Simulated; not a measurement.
# F_i (void) (−1) in a 72-atom cell of AlN (P6_3mc), part 2 of 2

One charge state (−1) of a interstitial in AlN (P6_3mc), run in a cell of 72 host atoms with 1 F put in.

Plane-wave PAW DFT, r2SCAN; relaxation and single points of a defect supercell at fixed charge in a uniform background.

So far: The structure; Relaxation, r2SCAN.

### 3. Single point

Level of this step: plane-wave PAW DFT, r2SCAN; single point of a charged defect supercell on the structure relaxed with r2SCAN; PAW set soft_1.

The relaxed structure is kept and the sampling changed to a 2×2×2 shifted mesh. This run also reports how far each state near the gap is spread.

The sampling is now a 2×2×2 shifted mesh.

File qm1.point/input.yaml:

```yaml
crystal:
  checkpoint: "../qm1.relax.run"
  host: checkpoint
total_charge: -1
basis:
  ecutwfc: 500
  xc_grid: 2
hamiltonian:
  xc: r2scan
  pseudopotentials: { kind: paw, paw: { folder: soft_1 } }
kpoints:
  mp_grid: { grid: [2, 2, 2], shift: [0.5, 0.5, 0.5] }
scf:
  occupations: { method: fermi_dirac, width: 0.01 }
  max_iter: 60
output:
  forces: true
  eigenvalues: true
  charged_corrections:
    epsilon: [4.49, 4.49, 4.72]
    static_epsilon: [8.15, 8.15, 9.65]
    defect_position: [0.666667, 0.666667, 0.345]
  eigenstates: { localisation: true }
  populations: true
  band_densities: [{ bands: [v1, v1] }, { bands: [c1, c1] }]
  write_density: true
  write_potential: true
  volumetric_format: npy
checkpoint:
  read: "../qm1.relax.run"
  write: "../qm1.point.run"
  compress: false
  write_wavefunctions: false
  write_every: 100000
```

The run is started by

```bash
dft run input.yaml --threads 4 --pin off --max-ram 7536MiB --backend cpu --events-out ev --progress --plain --runs-dir out
```

Numbers of over 12 decimals in the logs are rounded to 6 here.

What it wrote:

```text
[...]
crystal.checkpoint: the structure is that of <dir>, a `relax` run, at its step 5: its result, under r2scan at a charge of -1 e; 73 atoms read, 0 with a starting moment; crystal.structure_sha256 for this input is
[...]
Crystal: 73 atoms, lattice volume = 748.907 Å³
Basis set: ecut = 500 eV, 18913 PW (Γ), exchange–correlation on 144×144×150 points (8 copies of the dense FFT grid, shifted against one another)
Bands: 221, of which v1, the nominal top of the filled ones, is band 148 counted from 1 (147 counted from 0)
Symmetry: 1 space group operations
[...]
k-points: 4 of 8 (time reversal used)
[...]
Stability of the state it starts from, as read at its close in the unpolarized treatment: not read negative (Ritz values of 1 − χ₀K, real part plus size of imaginary part, from 0.99 to 1.4, by its mixing steps under no symmetry)
[...]
SCF iter   6: F=-34223.832030 eV  HF=-34223.832030 eV  |F-HF|=1.05e-8  |Δ(HF+E_count)|=   2.68e-7  Δρ=2.62e-6  dr2=3.49e-8  dr2_τ=3.62e-9  ethr=3.38e-11  ⟨swp⟩=11.8  Hψ=5927  notcnv=0
SCF 1 converged in 6 iterations: F = -34223.832030 eV  dr2 = 3.49e-8
[...]
SCF converged after 6 iterations
Free energy (F): -34223.832030 eV
[...]
Internal energy: -34223.832030 eV  (E = F + TS)
E sigma→0 (E₀):  -34223.832030 eV
Fermi energy:    9.781299 eV
[...]
--- Forces (eV/Å), atoms counted from 1 ---
  atom   1  Al     0.02593714    -0.00629830    -0.02729300
  atom   2  Al    -0.02502142     0.00817682    -0.02390933
  [... 30 atoms left out ...]
  atom  33  Al     0.02024400    -0.01128895    -0.02481720
  atom  34  Al    -0.03631976     0.00648768    -0.02279007
  atom  35  N      0.03897246     0.00011896     0.01945566
  [... 5 atoms left out ...]
  atom  41  Al     0.00775415    -0.00255254    -0.01842379
  [... 1 atom left out ...]
  atom  43  N      0.01798402    -0.00433337     0.04098286
  [... 14 atoms left out ...]
  atom  58  Al    -0.02442599     0.00965455    -0.02549759
  [... 6 atoms left out ...]
  atom  65  Al     0.02533124     0.00029524    -0.02307749
  atom  66  Al    -0.02297416     0.01523707    -0.01955684
  atom  67  N      0.01502530    -0.02051596     0.01680750
  [... 5 atoms left out ...]
  atom  73  F     -0.00005181     0.00032288    -0.00408126
  max |Σ_I F_I| component: 6.71e-2 eV/Å
[...]
F Makov-Payne    = n/a  (the rows are of the electrons' constant alone; dft place-levels tells what screens the charge)
[...]
--- Band table (eV) ---
[...]
[... further k-points left out ...]
--- Löwdin populations: 73 sites ---
  site symbol       q [e]
     0     Al      1.8705
     1     Al      1.8716
  [... 30 atoms left out ...]
    32     Al      1.8426
    33     Al      1.8740
    34      N      6.0672
  [... 5 atoms left out ...]
    40     Al      1.8426
  [... 1 atom left out ...]
    42      N      6.0671
  [... 14 atoms left out ...]
    57     Al      1.8739
  [... 6 atoms left out ...]
    64     Al      1.8426
    65     Al      1.8740
    66      N      6.0672
  [... 5 atoms left out ...]
    72      F      7.4734
  spilling = 0.008464 (of n_electrons = 296.000000)
--- Band densities, each state counted as filled ---
  window                                       electrons  max residual (eV)  cut levels
  bands: [v1, v1]                               2.000000             3.2e-9           0
  bands: [c1, c1]                               2.000000             7.0e-5           0
```

The job ended after 71 s (4 threads of Arm Neoverse V2, shared host; peak memory 4 GiB).

Under r2SCAN at a 2×2×2 shifted mesh the largest force component on this structure is 0.05 eV/Å.

From eigenstates.tsv, first k-point; energies on the run's zero. The participation number counts the atoms that a state is spread over, of 73; bands count from 0.

```
spin  band  energy (eV)  occupation  participation  largest share on  share
both   142        6.588        2.00           38.5               N60   0.06
both   143        6.657        2.00           35.9               N44   0.06
both   144        6.698        2.00           39.9               N36   0.05
both   145        6.778        2.00           31.6               N36   0.10
both   146        6.856        2.00           16.5               N60   0.16
both   147        6.983        2.00           22.2               N68   0.09
both   148       12.966        0.00           69.4              Al50   0.02
both   149       13.006        0.00           66.7              Al69   0.02
both   150       13.118        0.00           69.7               N32   0.02
both   151       13.238        0.00           65.0              Al53   0.03
both   152       13.271        0.00           65.3              Al26   0.03
```

Under r2SCAN at the first k-point of a 2×2×2 shifted mesh, the highest filled state is spread over 22 of 73 atoms, and the lowest empty one, 5.98 eV above it, is spread over 69 of 73 atoms.

Valence electrons by atom (Löwdin), nearest atoms first, with the excess over far atoms of the same element, which can also hold differences between inequivalent host sites (the log counts sites from 0):

```
atom  distance from the centre (Å)  electrons  excess
 F73                          0.32      7.473       -
Al41                          1.97      1.843  -0.028
Al33                          1.98      1.843  -0.028
Al65                          1.98      1.843  -0.028
 N43                          2.13      6.067  -0.010
 N35                          2.13      6.067  -0.010
 N67                          2.14      6.067  -0.010
Al34                          2.37      1.874   0.003
```

Smooth density of the highest filled band in the ac plane at fractional y = 0.667, through the centre, with atoms of F within 0.45 Å of it.

Ten steps, logarithmic in the rise over the least value, from '0' (0.00 Å⁻³) to '9' (0.26 Å⁻³), each cell a mean:
```
00000000000000000000000000
00000000000000000000000000
00000000000000000000000000
00000000000000000000000000
00000000000000000000000000
00000000000000000000000000
00000000000000000000000000
00000000000000000000000000
00000000000000000000000000
00000000000000000000000000
00000000000000000000000000
00000000000111000000001110
00000000000000000000000000
00000000000012101110122100
00000000000122114651022100
00000000000011027983011000
00000000000000016972000000
00000000000122116872122100
00000000000133312321243100
00000000000012210001232000
00000000000000100000110000
00000000000000000000000100
00000000000000000000000000
00000000000000000000000000
```
Columns run along a (9.3 Å), rows up along c (10.0 Å). Atoms in or near the plane, at fractional coordinates: F at (0.67, 0.31).

Smooth density of the lowest empty band in the ac plane at fractional y = 0.667, through the centre, with atoms of F within 0.45 Å of it.

Values in units of 1e-3 Å⁻³, 13 rows by 16 columns, each cell a mean:
```
2.7 1.1 1.5 1.5 1.6 2.7 1.9 0.9 1.3 1.1 1.6 1.6 0.8 0.8 0.9 2.5
4.2 2.9 2.3 2.4 3.6 4.7 3.9 2.5 1.7 1.3 1.6 1.6 0.9 0.8 1.9 3.8
7.3 5.4 3.5 4.6 7.6 8.9 7.4 3.7 1.5 1.8 2.5 2.5 1.9 2.0 4.6 7.2
3.8 2.2 2.1 1.8 3.5 5.0 3.4 1.0 0.7 1.0 2.0 1.9 1.2 1.0 1.6 3.6
2.2 1.3 1.8 1.6 2.1 3.2 2.3 0.9 0.8 1.4 2.3 2.1 1.7 1.9 1.6 2.2
4.6 3.2 2.0 2.8 5.0 6.5 5.9 3.6 2.1 2.8 3.6 3.5 2.7 2.4 3.6 4.7
3.4 2.1 1.2 1.5 3.1 4.4 3.8 2.0 1.2 1.5 2.1 2.1 1.2 0.7 1.6 3.2
2.3 1.5 1.9 1.7 1.6 2.3 2.1 1.9 1.6 0.5 0.2 0.3 0.2 0.5 1.0 2.1
5.9 4.6 3.5 3.8 5.3 6.6 6.8 5.2 2.2 0.4 1.8 1.3 0.3 1.7 4.5 6.2
5.4 3.6 2.2 2.9 5.0 6.2 5.5 2.8 0.6 0.2 0.5 0.4 0.2 1.5 4.5 6.1
1.6 1.0 1.8 1.2 1.3 2.0 1.3 0.5 0.6 0.4 0.6 0.5 0.5 0.8 0.9 1.6
3.4 2.4 2.1 2.6 3.3 3.7 2.9 1.6 1.1 1.7 2.3 2.4 2.1 2.3 3.0 3.5
5.3 3.5 1.6 2.1 4.4 5.7 5.1 3.3 2.0 2.4 3.1 3.3 2.4 1.8 3.5 5.4
```
Columns run along a (9.3 Å), rows up along c (10.0 Å). Atoms in or near the plane, at fractional coordinates: F at (0.67, 0.31).

Electrostatic potential energy in the ac plane at fractional y = 0.667, through the centre, with atoms of F within 0.45 Å of it. With pseudopotentials it is smooth inside the atoms' cores, unlike the true potential.

Ten even steps from '_' (-2 eV) to '@' (12 eV), each cell a mean:
```
@@%%**--..::**%%@@@@%%++::..==##%%@@%%##==....==##%%
@@@@%%**++**%%@@@@@@@@##++==**%%@@@@@@%%##++++##%%@@
@@@@@@%%##%%@@@@@@@@@@@@%%##%%@@@@@@@@@@%%%%%%%%@@@@
@@@@%%######%%@@@@@@@@%%####%%%%@@@@@@@@%%####%%%%@@
%%%%**==--==**##%%%%%%**====++##%%%%%%##**====++##%%
%%##**::__..++##%%%%##++..__::**%%%%%%##==__..==**%%
@@%%**--..::**%%@@@@%%++::..--**%%@@%%##==....==##%%
@@@@%%**++**%%@@@@@@@@##++++**%%@@@@@@%%##++++##%%@@
@@@@@@%%%%%%@@@@@@@@@@@@%%%%%%@@@@@@@@@@%%%%%%%%@@@@
@@@@%%%%####%%@@@@@@@@%%######%%@@@@@@%%%%####%%@@@@
%%%%##++--==**%%%%%%%%**==--++##%%%%%%##++--==**##%%
%%##++::__..++##%%%%##==..__::**%%%%%%**--____==##%%
@@%%**--__::**%%@@@@%%++::..==##%%@@%%##==....++%%@@
@@@@%%**==++%%@@@@@@@@%%**++**%%@@@@@@%%##++**##@@@@
@@@@@@%%##%%@@@@@@@@@@@@%%%%%%%%**==**%%%%%%%%@@@@@@
@@@@%%######%%@@@@@@@@%%######++______==######%%@@@@
%%%%##++--==**%%%%%%%%**==::----______..==::--++##%%
%%%%**::__..++##%%%%##++..__..==..__..==::____==##%%
@@%%**--..::**%%@@@@%%**::..::**########==..::++%%@@
@@@@%%**++**%%@@@@@@@@%%**++**%%@@@@@@%%##++**##@@@@
@@@@@@%%%%%%@@@@@@@@@@@@%%%%%%@@@@@@@@@@%%%%%%@@@@@@
@@@@%%%%####%%@@@@@@@@%%%%%%%%@@@@@@@@@@%%%%%%%%@@@@
%%%%##++--==**%%%%%%%%**++==**##%%%%%%##**====**##%%
%%##++::__..++##%%%%##==..__--**%%%%%%##==__..==##%%
```
Columns run along a (9.3 Å; values clipped at the 3rd and 97th percentile), rows up along c (10.0 Å). Atoms in or near the plane, at fractional coordinates: F at (0.67, 0.31).

From the caveats of place-levels on the r2SCAN run of this state at a 2×2×2 shifted mesh, each cut to its opening words:

- charge −1: it parts from the run at its places by a charge that spreads by about 2.8 Å along one vector (1.7 Å or more is wide), by its potential at epsilon [4.49, 4.49, [...]
- charge −1: its displacements don't fall off away from the defect: farther atoms stand 0.024 Å off the host's places

### 4. Summary of results

* charge: −1
* total moment: none, the run has no spin polarisation
* energy gained in the first finished relaxation of this state as set up: 4.21 eV, from the start as set up
* largest displacement from the places given at the start: 0.32 Å
* neighbours of F73: Al 1.85, Al 1.85, Al 1.85, N 2.30, N 2.30, N 2.30, N 2.30, N 2.30, N 2.31 Å
* highest filled state at the first k-point: spread over 22 of 73 atoms
* lowest empty state at the first k-point: 5.98 eV above it, spread over 69 of 73 atoms

What this shows: At charge −1 the cell relaxes by 4.21 eV from its start (a figure that depends in part on that start) in its first finished relaxation; after the last one (r2SCAN) atoms stand up to 0.32 Å from the places given at the start; at the first k-point the highest filled state is spread over 22 of 73 atoms and the lowest empty one lies 5.98 eV above it. place-levels (r2SCAN) holds charge −1 at 0 μB, and puts (0/−1) at 0.19 eV above the valence top, with a gap of 4.88 eV. The energy fell by 4.206 eV from the randomly displaced start; against the sites as typed, F73 ends farthest off, by 0.32 Å, once the mean shift is taken out. Against a neutral run at the same places, place-levels reads the difference in charge as wide (2.81 Å where it is widest against the cell, wide from 1.72 Å); the carrier so read can be that of either run. What this leaves open: r2SCAN makes the gap too small and tends to spread out bound carriers.

[Logs are printed without paths, hosts, clocks, repeated set-up lines and the standing remarks that a program may print on its own settings, such as how far it seeks lower states.]

[Hosts, paths, dates, database ids (printed as entryN), source tags and the programs' standing remarks are cut or masked in the printed files.]

[A defect's name tells the site on which it was built; relaxed atoms can leave that site.]

[For some hosts the program warned that the k-mesh of the response run may be too coarse for force constants and the static dielectric constant; such warnings are not shown here.]
